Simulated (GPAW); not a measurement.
# Bands by layer and vacuum level of the (110) face of bcc Na (6-atom slab), part 3 of 4

How far below the vacuum do the levels of the (110) face of bcc Na (6-atom slab) lie, and where along the normal do they sit?

GPAW 26.7.0; DFT, PBEsol, PAW datasets of GPAW, plane waves, scalar-relativistic.

So far, work function, upper face (eV): step 2 (relaxing the atoms) 2.79; step 3 (layer-resolved bands, DOS and potential) 2.79.

**4. Before relaxation**

The unrelaxed cell shows how much of the result comes from relaxation.

run.py reads:

```python
import json
import numpy as np
from ase import Atoms
from ase.parallel import paropen
from gpaw import GPAW, PW, FermiDirac, Mixer, MixerDif, setup_paths

setup_paths.insert(0, '.')
atoms = Atoms(['Na', 'Na', 'Na', 'Na', 'Na', 'Na'],
              cell=[[3.708321, 0.0, 0.0], [-4.944428, 3.496238, 0.0], [0.0, 0.0, 28.139156]],
              scaled_positions=[[1.0, 1.0, 0.769005], [1.0, 0.5, 0.661403], [1.0, 1.0, 0.553801], [1.0, 0.5, 0.446199], [1.0, 1.0, 0.338597], [1.0, 0.5, 0.230995]],
              pbc=(True, True, True))
params = dict(mode=PW(420),
              xc='PBEsol',
              kpts={'size': (18, 18, 1), 'gamma': True},
              occupations=FermiDirac(0.05),
              nbands=-14,
              maxiter=200,
              txt='gs.txt',
              mixer=Mixer(0.05, 8, 80))
atoms.calc = calc = GPAW(**params)
atoms.get_potential_energy()
ef = calc.get_fermi_level()
nk, ns = len(calc.get_ibz_k_points()), calc.get_number_of_spins()
out = dict(free=atoms.get_potential_energy(force_consistent=True), ef=ef, nel=calc.get_number_of_electrons(), cell=atoms.cell[:], frac=atoms.get_scaled_positions(wrap=False),
           eig=[[calc.get_eigenvalues(k, s) for k in range(nk)] for s in range(ns)], forces=atoms.get_forces(apply_constraint=False))
out['v'] = calc.get_electrostatic_potential().mean(axis=(0, 1))
out['site_potential'] = calc.get_atomic_electrostatic_potentials()
dos = calc.dos(shift_fermi_level=False)
e = ef + np.arange(-30, 12, 0.05)
out['e'], out['dos'] = e - ef, dos.raw_dos(e, width=0.15)
kpts = [[0.5, 0.0, 0.0], [0.458333, 0.0, 0.0], [0.416667, 0.0, 0.0], [0.375, 0.0, 0.0], ..., [0.025, 0.025, 0.0]]  # list cut here
bands = calc.fixed_density(kpts=kpts, symmetry='off', txt='bands.txt', convergence={'bands': -3})
out['band_e'] = [[bands.get_eigenvalues(k, s) for k in range(len(kpts))] for s in range(ns)]
bands.write('bands.gpw', mode='all')
with paropen('out.json', 'w') as f:
    json.dump(out, f, default=lambda a: a.tolist())
```

Command:

```console
gpaw-setup -f PBEsol Na > setup.log
OMP_NUM_THREADS=1 mpirun -n 4 gpaw python run.py > run.log
```

Numbers of over 12 decimals in the logs are rounded to 6 here.

The log of the run:

```text
__  _  _
 | _ |_)|_||  |
 |__||  | ||/\| - 26.7.0

units:  Angstrom and eV
cores:  4
OpenMP: True

Versions:

Paths:

Git-hashes:

OMP_NUM_THREADS: 1

Environment variables:
  GPAW_CPUPY:          False
  GPAW_DEBUG:          False
  GPAW_MPI_BACKEND:    cgpaw
  GPAW_MPI_OPTIONS:    None
  GPAW_NO_C_EXTENSION: False
  GPAW_NO_GPU_MPI:     False
  GPAW_TRACE:          False
  GPAW_USE_GPUS:       False

Input parameters:
  mode=PW(ecut=420.0),
  kpts=MonkhorstPack(size=(18, 18, 1), gamma=True),
  maxiter=200,
  mixer=Pulay(name='pulay', nmaxold=8, beta=0.05, weight=80, sigma=0.015, g_ss=None),
  nbands=-14,
  occupations=Occupations(name='fermi-dirac', width=0.05, fixmagmom=False),
  xc=XC(name='PBEsol')

Diagonalizing LCAO Hamiltonian
Converting LCAO to pw mode

         Na

             Na

         Na

             Na

         Na

             Na

Atoms  # Å, Bohr magnetons
|   | symbol |         x |        y |         z |    initial magnetic moments |
|---|--------|-----------|----------|-----------|-----------------------------|
| 0 |     Na | -1.236107 | 3.496238 | 21.639152 | ( 0.0000,  0.0000,  0.0000) |
| 1 |     Na |  1.236107 | 1.748119 | 18.611322 | ( 0.0000,  0.0000,  0.0000) |
| 2 |     Na | -1.236107 | 3.496238 | 15.583493 | ( 0.0000,  0.0000,  0.0000) |
| 3 |     Na |  1.236107 | 1.748119 | 12.555663 | ( 0.0000,  0.0000,  0.0000) |
| 4 |     Na | -1.236107 | 3.496238 |  9.527834 | ( 0.0000,  0.0000,  0.0000) |
| 5 |     Na |  1.236107 | 1.748119 |  6.500004 | ( 0.0000,  0.0000,  0.0000) |

Unit cell  # Å
| periodic |         x |        y |         z |   lengths |     angles |
|----------|-----------|----------|-----------|-----------|------------|
|      yes |  3.708321 | 0.000000 |  0.000000 |  3.708321 |  90.000000 |
|      yes | -4.944428 | 3.496238 |  0.000000 |  6.055663 |  90.000000 |
|      yes |  0.000000 | 0.000000 | 28.139156 | 28.139156 | 144.735615 |

Number of symmetries: 2
Symmetry operations  # r_c * U_cc + t_c -> r_c
|   | kind |            matrix            |
|---|------|------------------------------|
| 0 |  E   |  1, 0, 0,  0, 1, 0,  0, 0, 1 |
| 1 |  C2  | -1, 0, 0,  0,-1, 0,  0, 0, 1 |

BZ-sampling:
  Number of BZ points: 324
  Number of IBZ points: 164

  Monkhorst-Pack size: [18, 18, 1]
  Monkhorst-Pack shift: [0.027778, 0.027778, 0.0]

K-points  # in reciprocal-cell coordinates
|     |                                coordinates |     weight |
|-----|--------------------------------------------|------------|
|   0 | ( -0.00000000,  -0.00000000,   0.00000000) | 0.00308642 |
|   1 | ( -0.00000000,   0.05555556,   0.00000000) | 0.00617284 |
|   2 | ( -0.00000000,   0.11111111,   0.00000000) | 0.00617284 |
|   3 | ( -0.00000000,   0.16666667,   0.00000000) | 0.00617284 |
|   4 | ( -0.00000000,   0.22222222,   0.00000000) | 0.00617284 |
|   5 | ( -0.00000000,   0.27777778,   0.00000000) | 0.00617284 |
|   6 | ( -0.00000000,   0.33333333,   0.00000000) | 0.00617284 |
|   7 | ( -0.00000000,   0.38888889,   0.00000000) | 0.00617284 |
|   8 | ( -0.00000000,   0.44444444,   0.00000000) | 0.00617284 |
|   9 | ( -0.00000000,   0.50000000,   0.00000000) | 0.00308642 |
| ... |                                            |            |
| 163 | (  0.50000000,   0.50000000,   0.00000000) | 0.00308642 |

Plane wave coefficients: 7162
Cutoff: 420.0 eV

Spin-components: 1 (collinear spins)
Bands:           35
Projectors:      30
Spin-degeneracy: 2
Datatype:        complex128

  Storage: CPU
  Wave functions: 656_013_120 bytes (164_003_280 per core)
  Projectors: 374_864_640 bytes (93_716_160 per core)

Parallelization:
  kpt:    4
  domain: 1
  band:   1

Density:
  Valence electrons: 42.0
  Components: 1
  Grid points: [ 18  30 135]
  Charge: 0.0  # |e|

Potential:
  Grid points: [ 18  30 135]

species:
  Na:
    name:    Sodium
    Z:       11.0
    valence: 7
    core:    4
    charge:  0.0  # [|e|]
    compensation charges:
      type: gauss
      rc: 0.37  # [Å]
      lmax: 2
    cutoffs:
      filter: 2.17  # [Å]
      core: 2.59  # [Å]
    projectors
    | kind |    occ | energy [eV] | rcut [Å] |
    |------|--------|-------------|----------|
    |   3s |  1.000 |      -2.705 |    1.201 |
    |   2p |  6.000 |     -28.654 |    1.217 |
    |   3p |  0.000 |      -0.730 |    1.217 |
    |    s |        |      24.506 |    1.201 |
    |    d |        |       0.000 |    1.238 |

    Using partial waves for Na as LCAO basis

Reference energy: -26447.895124  # eV

eigensolver:
  PPCG
  Converge bands: occupied
  niter=2

density mixing:
  Pulay-Mixer
  Linear mixing parameters: 0.05
  Old densities: 8
  Fourier metric: weight=80, sigma=0.015

occupation numbers:
  Fermi-Dirac:
    width: 0.0500  # eV

poisson solver:
  ecut: 3360.0  # eV

xc functional:
  name: PBEsol with 2 nearest neighbor stencil

Initialization done in: 5.564 s

convergence criteria:
- Maximum [total energy] change in last 3 cyles: 0.0005 eV / valence electron
- Maximum integral of absolute [dens]ity change: 0.0001 electrons / valence electron
- Maximum integral of absolute [eigenst]ate change: 4e-08 eV^2 / valence electron
maximum number of iterations: 200

SCF iterations
|iter     |     time |      energy | eigst |  dens |
|---------|----------|-------------|-------|-------|
|iter:   1|       0s |   -8.163753 | -0.54 |       |
|iter:   2|       9s |   -8.119133 | -2.49 | -1.54 |
|iter:   3|      18s |   -8.107133 | -3.75 | -1.63 |
|iter:   4|      27s |   -8.078329 | -3.58 | -1.66 |
|iter:   5|      36s |   -8.065479 | -3.33 | -1.82 |
|iter:   6|      46s |   -8.066168c| -3.99 | -2.23 |
|iter:   7|      55s |   -8.065224c| -4.25 | -2.36 |
|iter:   8|      64s |   -8.065164c| -5.38 | -2.86 |
|iter:   9|      74s |   -8.065142c| -6.50 | -2.93 |
|iter:  10|      83s |   -8.064907c| -4.99 | -2.95 |
|iter:  11|      92s |   -8.064907c| -5.95 | -3.77 |
|iter:  12|     101s |   -8.064907c| -7.08 | -4.09c|
|iter:  13|     111s |   -8.064909c| -7.37 | -4.11c|
|iter:  14|     120s |   -8.064909c| -7.99c| -4.55c|

Converged in 14 steps
SCF loop duration: 128.300 s (9.164 s/step)
Energy contributions relative to reference atoms: (reference = -26447.895124)

Energy contributions:
  Kinetic:           5.529227
  Coulomb:          -5.122837
  Zero:             -0.204189
  External:          0.000000
  Xc:               -8.253354
  Entropy:          -0.027511
  Spinorbit:         0.000000
  ----------------------------
  Free energy:      -8.078665
  Extrapolated:     -8.064909

dipole moment: (-6.955880, -9.837130, -0.000175)  # |e|*Ang

Fermi level: -0.875
Eigenvalues  # (at kpt = [-0.000, -0.000, 0.000])
| band index |      eig [eV] | occ [0-2] |
|------------|---------------|-----------|
|          0 |       -26.013 |     2.000 |
|        ... |               |           |
|         16 |       -25.759 |     2.000 |
|         17 |       -25.759 |     2.000 |
|         18 |        -3.943 |     2.000 |
|         19 |        -3.680 |     2.000 |
|         20 |        -3.233 |     2.000 |
|         21 |        -2.608 |     2.000 |
|         22 |        -1.827 |     2.000 |
|         23 |        -0.937 |     1.547 |
|         24 |        -0.181 |     0.000 |
|         25 |         0.991 |     0.000 |
|         26 |         1.450 |     0.000 |
|         27 |         2.581 |     0.000 |
|         28 |         2.601 |     0.000 |
|         29 |         4.439 |     0.000 |
|         30 |         4.488 |     0.000 |
|         31 |         6.712 |     0.000 |
|        ... |               |           |
|         34 |         8.195 |     0.000 |

No gap
No difference between direct/indirect transitions

Forces  # eV/Ang
|       x |       y |        z |
|---------|---------|----------|
| 0.00000 | 0.00000 | -0.06477 |  # Na   0
| 0.00000 | 0.00000 |  0.01377 |  # Na   1
| 0.00000 | 0.00000 |  0.00116 |  # Na   2
| 0.00000 | 0.00000 | -0.00117 |  # Na   3
| 0.00000 | 0.00000 | -0.01378 |  # Na   4
| 0.00000 | 0.00000 |  0.06480 |  # Na   5

Force computation time: 0.592  # s
```

Elapsed: 2.7 min, on 4 MPI ranks of AMD EPYC 9R45, shared host; 11 min of CPU time.

Numbers from this step:

* free energy: -8.079 eV
* Fermi energy: -0.8753 eV
* work function, upper face: 2.826 eV
* work function, lower face: 2.826 eV
* DOS at the Fermi level: 3.293 states/eV/cell

A(k,E), total over k along the path and E. Zero: Fermi level.

Ten even steps from '0' (0.0 eV⁻¹) to '9' (7.2 eV⁻¹), each cell a mean:
```
336732000233532200644320001335
373512222233045322233422222241
569320222024444002234101221144
786121000114542220334110000125
532212212123143122163212112122
002221010212852001242111111116
000211222112742222323211221125
000211100123023223302211001122
000122121121003333000321221220
000031222221000110000222222220
000014212320000000000132112300
000002332300000000000013334100
000000243000000000000001431000
000000000000000000000000000000
000000000000000000000000000000
000000000000000000000000000000
000000000000000000000000000000
000000000000000000000000000000
000000000000000000000000000000
000000000000000000000000000000
000000000000000000000000000000
000000000000000000000000000000
```
Columns: k along the path (Å⁻¹) from 0 to 5.53 (not evenly spaced); rows upwards: E (eV) from -7.7 to 3.18.

Peaks of A(k,E) at the labelled points: for each region the eleven nearest the zero at most, each over 6 % of that point's highest, and the highest may be left out; weight and spread sum the levels within three half widths or 0.3 eV, so near peaks share levels. Peaks of the spectral function, the first 40 of 103 rows:

| point | weight on | E (eV) | A (1/eV) | weight near the peak | rms spread of levels (eV) |
| --- | --- | --- | --- | --- | --- |
| (½,0) | total | 0.82 | 6.609 | 2 | 0.116 |
| (½,0) | total | 1.04 | 7.185 | 3 | 0.182 |
| (½,0) | total | 1.26 | 7.448 | 4 | 0.185 |
| (½,0) | total | 1.46 | 9.252 | 3 | 0.111 |
| (½,0) | total | 1.5 | 9.075 | 3 | 0.111 |
| (½,0) | total | 1.98 | 9.352 | 2 | 0.032 |
| (½,0) | total | 2.56 | 6.908 | 2 | 0.105 |
| (½,0) | total | 2.76 | 6.667 | 2 | 0.105 |
| (½,0) | top | 0.82 | 0.456 | 0.239 | 0.101 |
| (½,0) | top | 1.04 | 1.216 | 0.296 | 0.141 |
| (½,0) | top | 1.26 | 0.583 | 0.65 | 0.194 |
| (½,0) | top | 1.46 | 1.991 | 0.472 | 0.079 |
| (½,0) | top | 1.98 | 2.21 | 0.475 | 0.032 |
| (½,0) | top | 2.56 | 1.61 | 0.435 | 0.105 |
| (½,0) | top | 2.76 | 1.348 | 0.435 | 0.105 |
| (½,0) | middle | 0.8 | 1.848 | 0.315 | 0.058 |
| (½,0) | middle | 1.04 | 0.35 | 0.614 | 0.219 |
| (½,0) | middle | 1.26 | 2.055 | 0.61 | 0.113 |
| (½,0) | middle | 1.44 | 1.884 | 0.589 | 0.099 |
| (½,0) | middle | 1.96 | 1.935 | 0.346 | 0.027 |
| (½,0) | middle | 2.56 | 0.563 | 0.279 | 0.092 |
| (½,0) | middle | 2.78 | 1.323 | 0.279 | 0.092 |
| Γ | total | -3.06 | 6.52 | 2 | 0.131 |
| Γ | total | -2.8 | 6.619 | 2 | 0.131 |
| Γ | total | -2.36 | 6.514 | 1 | 0 |
| Γ | total | -1.74 | 6.334 | 1 | 0 |
| Γ | total | -0.96 | 6.278 | 1 | 0 |
| Γ | total | -0.06 | 6.431 | 1 | 0 |
| Γ | total | 0.7 | 6.349 | 1 | 0 |
| Γ | total | 1.86 | 6.362 | 1 | 0 |
| Γ | total | 2.32 | 6.405 | 1 | 0 |
| Γ | top | -3.06 | 0.436 | 0.241 | 0.114 |
| Γ | top | -2.8 | 1.174 | 0.241 | 0.114 |
| Γ | top | -2.36 | 1.616 | 0.25 | 0 |
| Γ | top | -1.74 | 1.515 | 0.24 | 0 |
| Γ | top | -0.96 | 1.307 | 0.208 | 0 |
| Γ | top | -0.06 | 1.571 | 0.244 | 0 |
| Γ | top | 0.7 | 1.628 | 0.257 | 0 |
| Γ | top | 1.86 | 1.606 | 0.254 | 0 |
| Γ | top | 2.32 | 1.077 | 0.167 | 0 |

The planar mean, electrostatic potential oscillates, so the rows of the table below give means over windows of 3.02 Å about each position, cut where the curve ends. Its maxima inside the range that stand out by 2 % of the span (Å: eV): 8.0: 1.95, 11.0: 1.95, 14.1: 1.96, 17.1: 1.95, 20.1: 1.95. Its minima: 6.5: -3.34, 9.5: -3.21, 12.5: -3.20, 15.6: -3.20, 18.7: -3.21, 21.7: -3.34.

From the Fermi level. Planar mean, electrostatic potential against z; means over each step:

| z (Å) | planar mean, electrostatic potential (eV) |
| --- | --- |
| 1.51 | 2.82 |
| 4.53 | 1.89 |
| 7.55 | -0.128 |
| 10.57 | -0.0879 |
| 13.59 | -0.0838 |
| 16.61 | -0.0867 |
| 19.63 | -0.0908 |
| 22.65 | 0.222 |
| 25.67 | 2.80 |

Table of DOS by E, zero at the Fermi level; read off at these points:

| E (eV) | DOS (states/eV/cell) |
| --- | --- |
| -4.35 | 0 |
| -4.05 | 0 |
| -3.85 | 0 |
| -3.55 | 0 |
| -3.35 | 0.002 |
| -3.05 | 0.303 |
| -2.75 | 0.902 |
| -2.55 | 1.08 |
| -2.25 | 1.52 |
| -1.95 | 1.56 |
| -1.75 | 1.91 |
| -1.45 | 2.29 |
| -1.25 | 2.06 |
| -0.95 | 2.42 |
| -0.65 | 2.83 |
| -0.45 | 2.69 |
| -0.15 | 3.06 |
| -0.05 | 3.32 |
| 0.15 | 3.00 |
| 0.35 | 3.60 |
| 0.65 | 3.63 |
| 0.85 | 4.05 |
| 1.15 | 3.94 |
| 1.45 | 3.53 |
| 1.65 | 3.67 |
| 1.95 | 4.28 |
| 2.25 | 4.66 |
| 2.45 | 5.47 |
| 2.75 | 4.96 |
| 2.95 | 4.50 |
| 3.25 | 4.89 |

Levels are drawn here with a half width of 0.05 eV, so heights of A(k,E) don't compare between steps with other widths.

The two runs compared:

| quantity | this run | base run | difference |
| --- | --- | --- | --- |
| work function, upper face (eV) | 2.8263 | 2.7859 | 0.0404 |
| work function, lower face (eV) | 2.8263 | 2.7859 | 0.0404 |
| DOS at the Fermi level (states/eV/cell) | 3.293 | 3.041 | 0.252 |

One result that differs is the work function, upper face, 2.83 eV against 2.79 eV.

(Part 3 of 4 ends here.)

[Logs are printed without paths, hosts, clocks, repeated set-up lines and the standing remarks that a program may print on its own settings, such as how far it seeks lower states.]

[Hosts, paths, dates, database ids (printed as entryN), source tags and the programs' standing remarks are cut or masked in the printed files.]

[Maps of the electrostatic potential energy from the unnamed code leave out the sawtooth potential of an applied field or a dipole correction, so their vacuum need not be flat; work functions include it.]
